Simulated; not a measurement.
## La2Fe2Se2O3: which magnetic order is lowest

Does La2Fe2Se2O3 prefer parallel or opposed moments?

Main program and level: unnamed code; PBE with U = 4.5 eV on Fe d; plane-wave spin-polarised DFT, collinear, default PAW files, self-consistent single point.

### 1. Set-up

The structure is tetragonal, space group I4/mmm (No. 139). Conventional cell: a = 4.122 Å, b = 4.122 Å, c = 18.979 Å, α = 90.00°, β = 90.00°, γ = 90.00°. Nearest to La lie 4 O at 2.39 Å and 4 Se at 3.36 Å. Fe has 2 O at 2.06 Å and 4 Se at 2.77 Å nearest. Nearest to Se lie 4 Fe at 2.77 Å and 4 La at 3.36 Å. Nearest to O lie 4 Fe at 2.06 Å. O has 4 La at 2.39 Å nearest. Farther neighbours and most contacts between anions are not listed.

Coordinates:

```cif
data_structure
_symmetry_space_group_name_H-M 'I4/mmm'
_symmetry_Int_Tables_number 139
_cell_length_a 4.1217
_cell_length_b 4.1217
_cell_length_c 18.9790
_cell_angle_alpha 90.000
_cell_angle_beta 90.000
_cell_angle_gamma 90.000
_cell_volume 322.42
loop_
_atom_site_label
_atom_site_type_symbol
_atom_site_symmetry_multiplicity
_atom_site_Wyckoff_symbol
_atom_site_fract_x
_atom_site_fract_y
_atom_site_fract_z
_atom_site_occupancy
La1 La 4 e 0.50000 0.50000 0.81367 1
Fe1 Fe 4 c 0.50000 0.00000 0.00000 1
Se1 Se 4 e 0.00000 0.00000 0.90215 1
O1 O 2 b 0.50000 0.50000 0.00000 1
O2 O 4 d 0.00000 0.50000 0.75000 1
```

### 2. Start 1: ferro ++

The first start has every moment pointing the same way.

File input.yaml:

```yaml
crystal:
  lattice:
    - [-2.0608245057, 2.0608395062, 9.4894935136]
    - [2.0608245057, -2.0608395062, 9.4894935136]
    - [2.0608245057, 2.0608395062, -9.4894935136]
  atoms:
    - { symbol: La, position: [0.3136675, 0.3136675, 0.0] }
    - { symbol: La, position: [0.6863325, 0.6863325, 0.0] }
    - { symbol: Fe, position: [0.0, 0.5, 0.5], spin: 4.0 }
    - { symbol: Fe, position: [0.5, 0.0, 0.5], spin: 4.0 }
    - { symbol: Se, position: [0.902149, 0.902149, 0.0] }
    - { symbol: Se, position: [0.097851, 0.097851, 0.0] }
    - { symbol: O, position: [0.5, 0.5, 0.0] }
    - { symbol: O, position: [0.250001, 0.750001, 0.5] }
    - { symbol: O, position: [0.749999, 0.249999, 0.5] }
magnetization:
  spin_polarized: true
kpoints:
  mp_grid: { grid: [10, 10, 10] }
hamiltonian:
  xc: pbe
  hubbard: { sites: [{ species: Fe, l: d, u_eff: 4.5 }] }
scf:
  occupations: { method: fermi_dirac, width: 0.1 }
checkpoint:
  write: ground.run
  compress: false
  write_wavefunctions: false
  write_every: 100000
```

Launch:

```console
dft run input.yaml --threads 4 --pin off --max-ram 15360MiB --backend cpu --events-out ev --progress --plain --runs-dir out
```

Numbers of over 12 decimals in the logs are rounded to 6 here.

The program printed:

```text
Warning: 8 symmetry operations that the atoms keep within the bar at which the run's group was sought (crystal.symmetry.tolerance 1.0e-5, or twice it) were not taken beside the 8 unitary ones that the detection took (of a slab, those that keep its plane). If the more symmetric cell is meant, write the vectors of crystal.lattice to more decimals, or, with the positions in fractional coordinates, give it by lengths and [...]
basis.fft_grid_basis auto: the FFT boxes are laid along the combinations [[1, 0, 1], [0, 1, 1], [0, 0, 1]] of the cell's own vectors, 4.122, 4.122 and 9.927 Å long. The dense box has 30×30×72 points. Along the cell's own vectors, as sized, it would have 72×72×72, 5.76 times as many. Of the 8 symmetry operations that the crystal satisfies within crystal.symmetry.tolerance (time reversal apart; of a slab, those that ke [...]
La: projections on atomic orbitals take those of the free atom [Kr 4d10] 4f0 5s2 5p6 5d1 6s2, of charge +0.00 (hamiltonian.pseudopotentials.projection_atoms); the dataset's partial waves leave at most 1.9e-5 of an orbital's norm unspanned inside its sphere
Fe: projections on atomic orbitals take those of the free atom [Ne] 3s2 3p6 3d6 4s2, of charge +0.00 (hamiltonian.pseudopotentials.projection_atoms); the dataset's partial waves leave at most 1.1e-6 of an orbital's norm unspanned inside its sphere
Se: projections on atomic orbitals take those of the free atom [Ar] 3d10 4s2 4p4, of charge +0.00 (hamiltonian.pseudopotentials.projection_atoms); the dataset's partial waves leave at most 2.3e-6 of an orbital's norm unspanned inside its sphere
O: projections on atomic orbitals take those of the free atom [He] 2s2 2p4, of charge +0.00 (hamiltonian.pseudopotentials.projection_atoms); the dataset's partial waves leave at most 1.9e-8 of an orbital's norm unspanned inside its sphere
Engine: dft, aarch64-unknown-linux-gnu
Pseudopotentials: kind: paw
Pseudopotential: La, paw, valence charge 11, recommended cutoff 420 eV (normal), La.paw
Pseudopotential: Fe, paw, valence charge 16, recommended cutoff 420 eV (normal), Fe.paw
Pseudopotential: Se, paw, valence charge 16, recommended cutoff 420 eV (normal), Se.paw
Pseudopotential: O, paw, valence charge 6, recommended cutoff 420 eV (normal), O.paw
Functional definition: PBE
  parameter kappa = 0.804
  parameter beta = 0.066725
  exchange = pbe_x(kappa = kappa, mu = beta*pi^2/3)
  correlation = pbe_c(beta = beta)
Crystal: 9 atoms, lattice volume = 161.209 Å³
Basis set: ecut = 420 eV, 3179 PW (Γ), FFT grids on a1+a3, a2+a3, a3
Bands: 68, of which v1, the nominal top of the filled ones, is band 52 counted from 1 (51 counted from 0)
Symmetry: 8 space group operations
k-points: 171 of 1000
Non-local potential: La, projectors of the file, l = 0: 3, l = 1: 2, l = 2: 2, l = 3: 3
Non-local potential: Fe, projectors of the file, l = 0: 3, l = 1: 2, l = 2: 3, l = 3: 1
Non-local potential: Se, projectors of the file, l = 0: 2, l = 1: 2, l = 2: 3, l = 3: 1
Non-local potential: O, projectors of the file, l = 0: 2, l = 1: 2, l = 2: 1
PAW form: soft (Blöchl's): semilocal exchange-correlation on the pseudo side does not see the compensation charge
PAW one-centre angular grid: La, 590 points (default); XC on 64 Gauss nodes
PAW one-centre angular grid: Fe, 590 points (default); XC on 64 Gauss nodes
PAW one-centre angular grid: Se, 590 points (default); XC on 64 Gauss nodes
PAW one-centre angular grid: O, 110 points (default); XC on 64 Gauss nodes
Initial density: superposition of atomic densities (chi_scale 0.1, normalization cell, long waves kept (reshape's long-wave potential 0.25 eV rms))
Starting moments: Σ|m| = 8 μB on 2 of 9 sites
Initial wavefunctions: pseudopotential atomic-orbital guess
Functional: x = pbe(κ = 0.804, μ = 0.219515), c = pbe(β = 0.066725)
SCF iter   1: F=—  HF=-34108.395861 eV  |F-HF|=—  |Δ(HF+E_count)|=         —  Δρ=4.62e-2 (↑3.45e-2 ↓4.62e-2)  dr2=9.59e0  dr2_m=2.73e-1  M=8.002 μB ∫|m|=8.032 μB  β_m=0.30  ethr=3.10e-3  ⟨swp⟩=5.9  Hψ=73525  notcnv=0
preconditioner: auto → Kerker (q_TF=auto, 2.536 Å⁻¹)  [metal: Δε(μ)=0.010 eV  Ē_g=9.409 eV  σ=0.100 eV  W_gap=0.03  n_scr=50 (ndim 8)  ℏωp=23.4 eV  f_vac=0.000  D(μ)=3.89/eV (n_scr^D=22)]
spin=Collinear: Kerker preconditioning applied to the charge; magnetization (m = ρ↑ − ρ↓) channel mixes plain (no charge-response kernel on spin).
SCF iter   2: F=—  HF=-34107.456933 eV  |F-HF|=—  |Δ(HF+E_count)|=   9.39e-1  Δρ=2.40e-2 (↑1.51e-2 ↓2.40e-2)  dr2=2.00e0  dr2_m=2.05e-1  M=8.002 μB ∫|m|=8.069 μB  β_m=1.00  ethr=3.10e-3  ⟨swp⟩=2.7  Hψ=43907  notcnv=0
SCF iter   3: F=—  HF=-34107.764259 eV  |F-HF|=—  |Δ(HF+E_count)|=   3.07e-1  Δρ=1.52e-2 (↑1.14e-2 ↓1.52e-2)  dr2=1.09e0  dr2_m=2.56e-2  M=8.000 μB ∫|m|=8.102 μB  β_m=1.00  ethr=1.92e-3  ⟨swp⟩=2.6  Hψ=33251  notcnv=0
SCF iter   4: F=—  HF=-34108.052842 eV  |F-HF|=—  |Δ(HF+E_count)|=   2.89e-1  Δρ=8.33e-3 (↑4.47e-3 ↓8.33e-3)  dr2=3.91e-1  dr2_m=2.06e-2  M=8.000 μB ∫|m|=8.111 μB  β_m=1.00  ethr=1.05e-3  ⟨swp⟩=4.6  Hψ=53943  notcnv=0  defer=2
SCF iter   5: F=—  HF=-34108.427471 eV  |F-HF|=—  |Δ(HF+E_count)|=   3.75e-1  Δρ=8.17e-3 (↑3.74e-3 ↓8.17e-3)  dr2=2.32e-1  dr2_m=2.12e-2  M=8.000 μB ∫|m|=8.097 μB  β_m=0.30  ethr=3.76e-4  ⟨swp⟩=3.0  Hψ=32973  notcnv=0  defer=2
SCF iter   6: F=—  HF=-34108.792297 eV  |F-HF|=—  |Δ(HF+E_count)|=   3.65e-1  Δρ=7.44e-3 (↑7.44e-3 ↓4.41e-3)  dr2=6.98e-2  dr2_m=2.79e-2  M=7.996 μB ∫|m|=8.078 μB  β_m=0.30  ethr=2.23e-4  ⟨swp⟩=3.0  Hψ=46419  notcnv=0  defer=299
SCF iter   7: F=—  HF=-34109.020448 eV  |F-HF|=—  |Δ(HF+E_count)|=   2.28e-1  Δρ=4.23e-3 (↑4.23e-3 ↓3.91e-3)  dr2=3.38e-2  dr2_m=2.09e-2  M=7.998 μB ∫|m|=8.069 μB  β_m=0.30  ethr=6.71e-5  ⟨swp⟩=2.2  Hψ=39944  notcnv=0  defer=1225
SCF iter   8: F=—  HF=-34109.156482 eV  |F-HF|=—  |Δ(HF+E_count)|=   1.36e-1  Δρ=4.44e-3 (↑4.44e-3 ↓2.34e-3)  dr2=1.47e-2  dr2_m=1.49e-2  M=7.999 μB ∫|m|=8.062 μB  β_m=0.30  ethr=3.25e-5  ⟨swp⟩=2.1  Hψ=33964  notcnv=0  defer=1288
Mixer restart at iter 8: flushing history
spin-set hold released at iteration 8 (site moments contracting): the magnetisation degrees of freedom join the quasi-Newton model from the next iteration; the mixer history was flushed
SCF iter   9: F=—  HF=-34109.231737 eV  |F-HF|=—  |Δ(HF+E_count)|=   7.53e-2  Δρ=3.09e-3 (↑3.09e-3 ↓2.15e-3)  dr2=8.95e-3  dr2_m=9.36e-3  M=7.999 μB ∫|m|=8.057 μB  β_m=0.65  ethr=1.41e-5  ⟨swp⟩=2.1  Hψ=29965  notcnv=0  defer=957
[...]
SCF iter  37: F=—  HF=-34108.091346 eV  |F-HF|=—  |Δ(HF+E_count)|=         —  Δρ=6.84e-3 (↑6.84e-3 ↓2.44e-6)  dr2=2.25e-2  dr2_m=1.73e-2  M=-0.000 μB ∫|m|=7.571 μB  ethr=4.81e-5  ⟨swp⟩=2.4  Hψ=37921  notcnv=0
Mixer restart at iter 37: flushing history
SCF iter  38: F=—  HF=-34109.428657 eV  |F-HF|=—  |Δ(HF+E_count)|=         —  Δρ=3.10e-6 (↑3.10e-6 ↓2.75e-6)  dr2=1.92e-7  dr2_m=1.16e-9  M=-0.000 μB ∫|m|=7.568 μB  β_m=0.73  ethr=1.79e-10  ⟨swp⟩=9.9  Hψ=85659  notcnv=0
SCF iter  39: F=—  HF=-34109.428657 eV  |F-HF|=—  |Δ(HF+E_count)|=   8.31e-9  Δρ=2.39e-6 (↑2.39e-6 ↓2.01e-6)  dr2=1.07e-7  dr2_m=5.73e-10  M=0.000 μB ∫|m|=7.568 μB  β_m=0.86  ethr=1.79e-10  ⟨swp⟩=1.9  Hψ=28228  notcnv=0
SCF iter  40: F=-34109.428657 eV  HF=-34109.428657 eV  |F-HF|=8.42e-8  |Δ(HF+E_count)|=  7.57e-10  Δρ=3.03e-6 (↑2.90e-6 ↓3.03e-6)  dr2=8.95e-8  dr2_m=3.95e-10  M=-0.000 μB ∫|m|=7.568 μB  ethr=9.62e-11  ⟨swp⟩=1.5  Hψ=64628  notcnv=0
SCF 1 converged in 40 iterations: F = -34109.428657 eV  dr2 = 8.95e-8
  greatest PAW one-centre occupation: 1.004 electrons in one spin orbital (limit 2), on the Fe atom at site 3 (counted from 0), in its partial waves of l = 1
Symmetry: 4 space group operations
k-points: 282 of 1000
Initial density: read from a saved state, or passed on in memory by an earlier SCF of this step, an earlier step, the calling program or the single point that the run made first
Starting moments: Σ|m| = 8 μB on 2 of 9 sites; this step starts from the density that it was given
Initial wavefunctions: those read from a saved state, or passed on in memory by an earlier step or the calling program
iter 1 solved again at ethr=8.62e-11 eV; its pass at ethr=9.62e-7 eV (dr2=8.96e-8 eV) is discarded
SCF iter   1: F=—  HF=-34109.428657 eV  |F-HF|=—  |Δ(HF+E_count)|=         —  Δρ=3.03e-6 (↑2.91e-6 ↓3.03e-6)  dr2=8.96e-8  dr2_m=3.92e-10  M=-0.000 μB ∫|m|=7.568 μB  ethr=8.62e-11  ⟨swp⟩=1.0  Hψ=187275  notcnv=0
preconditioner: auto → Resta (q_TF=auto, 2.536 Å⁻¹)  ε∞=5.8  [insulator: Δε(μ)=2.474 eV  Ē_g=10.732 eV  σ=0.100 eV  W_gap=1.00  n_scr=50 (ndim 8)  ℏωp=23.4 eV  f_vac=0.000  D(μ)=0.00/eV (n_scr^D=0)  ε∞_Penn≈5.8]
spin=Collinear: Resta preconditioning applied to the charge; magnetization (m = ρ↑ − ρ↓) channel mixes plain (no charge-response kernel on spin).
WARN: iteration 1: there is no memory in which an SCF minimises its free energy, or in which one mixes in the place of another whose close was not accepted (`scf.algorithm`, `scf.convergence.dm_fallback`, `scf.lower_state_search`): it takes a memory limit of about 17.28 GiB, over the 14.40 GiB that it is held to. This SCF is mixed; the run can end on another state than with more memory, one of a higher free energy, o [...]
SCF iter   2: F=—  HF=-34109.428657 eV  |F-HF|=—  |Δ(HF+E_count)|=   2.34e-7  Δρ=1.04e-5 (↑1.04e-5 ↓1.01e-5)  dr2=1.32e-6  dr2_m=2.29e-9  M=0.000 μB ∫|m|=7.568 μB  β_m=0.30  ethr=8.62e-11  ⟨swp⟩=1.1  Hψ=171781  notcnv=0
SCF iter   3: F=—  HF=-34109.428657 eV  |F-HF|=—  |Δ(HF+E_count)|=   1.98e-7  Δρ=2.53e-6 (↑2.53e-6 ↓2.16e-6)  dr2=2.80e-7  dr2_m=3.32e-10  M=0.000 μB ∫|m|=7.568 μB  β_m=0.36  ethr=8.62e-11  ⟨swp⟩=1.7  Hψ=108459  notcnv=0
SCF iter   4: F=-34109.428657 eV  HF=-34109.428657 eV  |F-HF|=4.68e-8  |Δ(HF+E_count)|=   4.34e-8  Δρ=9.53e-7 (↑9.07e-7 ↓9.53e-7)  dr2=4.95e-8  dr2_m=4.48e-11  M=-0.000 μB ∫|m|=7.568 μB  ethr=8.62e-11  ⟨swp⟩=1.0  Hψ=89389  notcnv=0
SCF 2 converged in 4 iterations: F = -34109.428657 eV  dr2 = 4.95e-8
WARN: the starting moments were not kept: 1 of 2 ended reversed and 1 kept their direction, counting a site from 0.1 μB. The largest reversed, site 3 (counted from 0, in the order of the report's site_moments_mub), started with +4.0 μB and closes at -3.3e0 μB in its sphere. The net magnetisation is 2.9e-10 μB in size, at most 0.1 of the 8 μB that the starting moments add up to as vectors. The SCF closed on another ma [...]
SCF converged after 40 iterations
Magnetization: -0.0000 μB (52.0000 up, 52.0000 down)
Absolute magnetization: 7.5712 μB (∫|ρ↑−ρ↓|, with the PAW one-centre terms)
Spin contamination: 3.9725 ħ² per cell (⟨S²⟩ above its minimum at these occupations)
Per-site moments (μB) at R_I (Å): [(3.1901158534875895e-8, 0.985439), (3.190115832458614e-8, 0.985439), (3.321464, 0.850096), (-3.321457, 0.850090), (1.3457844930682256e-6, 1.144334), (1.3457844928997616e-6, 1.144334), (1.113116821006838e-6, 0.850090), (6.049314433774531e-8, 0.985439), (6.049314435948803e-8, 0.985439)]
Free energy (F): -34109.428657 eV
Harris-Foulkes:  -34109.428657 eV  (|F-HF|=8.42e-8)
Internal energy: -34109.428654 eV  (E = F + TS)
E sigma→0 (E₀):  -34109.428656 eV
Entropy (-TS):   -0.000003 eV (-0.000 meV/atom)
Fermi energy:    11.613673 eV
--- Per-component energies (eV) ---
  E_band       = -1405.178325
  E_kinetic    = 1827.258940
  E_local      = -14023.351660  (includes V_loc(G=0)·N_el)
  E_nonlocal   = -393.733963
  E_hartree    = 6344.912157
  E_xc         = -939.616724
  E_vxc        = -1071.175790  (∫ρ·V_xc dr)
  E_hubbard    = 1.666050  (on-site DFT+U / exact-exchange correction)
  E_vhub       = -25.024746  (the Hubbard potential's part of the band-sum identity)
  E_paw        = -17873.358356  (= ΣΔE_a)
  E_vpaw       = -409.003563  (= ΣTr[D̂ρ^β])
  E_aug_tail   = 0.007504  (compensation charges beyond the density's cutoff)
  E_ewald      = -9053.212602
  E_smearing   = -0.000003  (= −TS)
  E_closure    = 0.000000  (closes the sum)
  Σ components = -34109.428657   (vs F -34109.428657, Δ=0.00e0)
Occupation matrices written to <dir>
```

The job ended after 5.9 min (4 threads of Arm Neoverse V2, shared host; peak memory 4.6 GiB).

Reading the cycles: dr2 is the Hartree energy of the density residual (eV), the measure of convergence; HF is the Harris–Foulkes estimate of the energy, which meets the free energy F at convergence.

Site moment by atom:

```
atom  site moment (μB)
 La1              0.00
 La2              0.00
 Fe3              3.32
 Fe4             -3.32
 Se5              0.00
 Se6              0.00
  O7              0.00
  O8              0.00
  O9              0.00
```

The run ends antiferromagnetic, with moments up to 3.32 μB; some typed moments turned over.

### 3. Order 2, typed as antiferro +−

Opposed moments come next; the k mesh has the same density, so that energies compare.

The shells start from the occupation matrices of the lowest run so far, in the hope that the orders share one orbital state.

Edit input.yaml of step 2 so:

```diff
@@ -9,3 +9,3 @@
     - { symbol: Fe, position: [0.0, 0.5, 0.5], spin: 4.0 }
-    - { symbol: Fe, position: [0.5, 0.0, 0.5], spin: 4.0 }
+    - { symbol: Fe, position: [0.5, 0.0, 0.5], spin: -4.0 }
     - { symbol: Se, position: [0.902149, 0.902149, 0.0] }
@@ -21,5 +21,38 @@
   xc: pbe
-  hubbard: { sites: [{ species: Fe, l: d, u_eff: 4.5 }] }
+  hubbard:
+    occupation_matrices:
+      a2_more:
+        matrix:
+          - [0.9922, 0.0, 0.0, -0.0021, 0.0]
+          - [0.0, 0.9954, 0.0, 0.0, 0.0]
+          - [0.0, 0.0, 0.998, 0.0, 0.0]
+          - [-0.0021, 0.0, 0.0, 0.9852, 0.0]
+          - [0.0, 0.0, 0.0, 0.0, 0.9939]
+      a2_less:
+        matrix:
+          - [0.7836, 0.0, 0.0, -0.3507, 0.0]
+          - [0.0, 0.0994, 0.0, 0.0, 0.0]
+          - [0.0, 0.0, 0.0462, 0.0, 0.0]
+          - [-0.3507, 0.0, 0.0, 0.3541, 0.0]
+          - [0.0, 0.0, 0.0, 0.0, 0.0528]
+      a3_more:
+        matrix:
+          - [0.9922, 0.0, 0.0, 0.0021, 0.0]
+          - [0.0, 0.998, 0.0, 0.0, 0.0]
+          - [0.0, 0.0, 0.9954, 0.0, 0.0]
+          - [0.0021, 0.0, 0.0, 0.9852, 0.0]
+          - [0.0, 0.0, 0.0, 0.0, 0.9939]
+      a3_less:
+        matrix:
+          - [0.7836, 0.0, 0.0, 0.3507, 0.0]
+          - [0.0, 0.0462, 0.0, 0.0, 0.0]
+          - [0.0, 0.0, 0.0994, 0.0, 0.0]
+          - [0.3507, 0.0, 0.0, 0.3541, 0.0]
+          - [0.0, 0.0, 0.0, 0.0, 0.0528]
+    sites:
+      - { site: 2, l: d, u_eff: 4.5, starting_ns: [{ spin: up, occupation_matrix: a2_more }, { spin: down, occupation_matrix: a2_less }] }
+      - { site: 3, l: d, u_eff: 4.5, starting_ns: [{ spin: up, occupation_matrix: a3_less }, { spin: down, occupation_matrix: a3_more }] }
 scf:
   occupations: { method: fermi_dirac, width: 0.1 }
+  lower_state_search: "off"
 checkpoint:
```

The program printed:

```text
[...]
Crystal: 9 atoms, lattice volume = 161.209 Å³
Basis set: ecut = 420 eV, 3179 PW (Γ), FFT grids on a1+a3, a2+a3, a3
Bands: 68, of which v1, the nominal top of the filled ones, is band 52 counted from 1 (51 counted from 0)
Symmetry: 8 space group operations
[...]
k-points: 171 of 1000
[...]
Starting moments: Σ|m| = 8 μB on 2 of 9 sites
[...]
SCF iter   1: F=—  HF=-34110.310414 eV  |F-HF|=—  |Δ(HF+E_count)|=         —  Δρ=5.14e-2 (↑5.14e-2 ↓5.14e-2)  dr2=1.12e1  dr2_m=8.61e-1  M=-0.000 μB ∫|m|=7.112 μB  β_m=0.30  ethr=3.10e-3  ⟨swp⟩=5.9  Hψ=75446  notcnv=0
[...]
SCF iter  14: F=-34109.428657 eV  HF=-34109.428657 eV  |F-HF|=1.64e-9  |Δ(HF+E_count)|=   2.40e-8  Δρ=4.61e-6 (↑4.61e-6 ↓4.61e-6)  dr2=5.83e-8  dr2_m=1.01e-8  M=-0.000 μB ∫|m|=7.568 μB  ethr=9.62e-11  ⟨swp⟩=2.1  Hψ=66480  notcnv=0
SCF 1 converged in 14 iterations: F = -34109.428657 eV  dr2 = 5.83e-8
[...]
SCF converged after 14 iterations
Magnetization: -0.0000 μB (52.0000 up, 52.0000 down)
Absolute magnetization: 7.5712 μB (∫|ρ↑−ρ↓|, with the PAW one-centre terms)
[...]
Per-site moments (μB) at R_I (Å): [(1.882316193059105e-8, 0.985439), (1.8823161556398808e-8, 0.985439), (3.321459, 0.850096), (-3.321448, 0.850090), (-5.902860595498391e-7, 1.144334), (-5.902860597318791e-7, 1.144334), (-1.4859833914499162e-6, 0.850090), (-2.217877462973096e-8, 0.985439), (-2.2178774656199608e-8, 0.985439)]
Free energy (F): -34109.428657 eV
[...]
Internal energy: -34109.428654 eV  (E = F + TS)
E sigma→0 (E₀):  -34109.428656 eV
Entropy (-TS):   -0.000003 eV (-0.000 meV/atom)
Fermi energy:    11.613615 eV
[...]
--- Specified on-site occupations, and those of the state reported ---
  electrons in the specified blocks: 12.6016 specified, 12.6031 found
  site 2 (l=d) ↑: largest change of an orbital's occupation 0.0006; electrons 4.9647 specified, 4.9654 found; spectral distance 0.0006
  site 3 (l=d) ↓: largest change of an orbital's occupation 0.0006; electrons 4.9647 specified, 4.9654 found; spectral distance 0.0006
[...]
Occupation matrices written to <dir>
```

It took 83 s on 4 threads; peak memory 3.1 GiB; 5.5 min of CPU time.

Site moment by atom:

```
atom  site moment (μB)
 La1              0.00
 La2              0.00
 Fe3              3.32
 Fe4             -3.32
 Se5              0.00
 Se6              0.00
  O7              0.00
  O8              0.00
  O9              0.00
```

The run ends antiferromagnetic, with moments up to 3.32 μB.

(Part 1 of 2 ends here.)

[Logs and program files are shortened in this print: banners, set-up blocks, solver, clock and traceback lines can be left out without a mark of their own.]

[Logs are printed without paths, hosts, clocks, repeated set-up lines and the standing remarks that a program may print on its own settings, such as how far it seeks lower states.]

[Hosts, paths, dates, database ids (printed as entryN), source tags and the programs' standing remarks are cut or masked in the printed files.]

[Where a cell is said to come from a database of computed structures, the database is the Materials Project.]
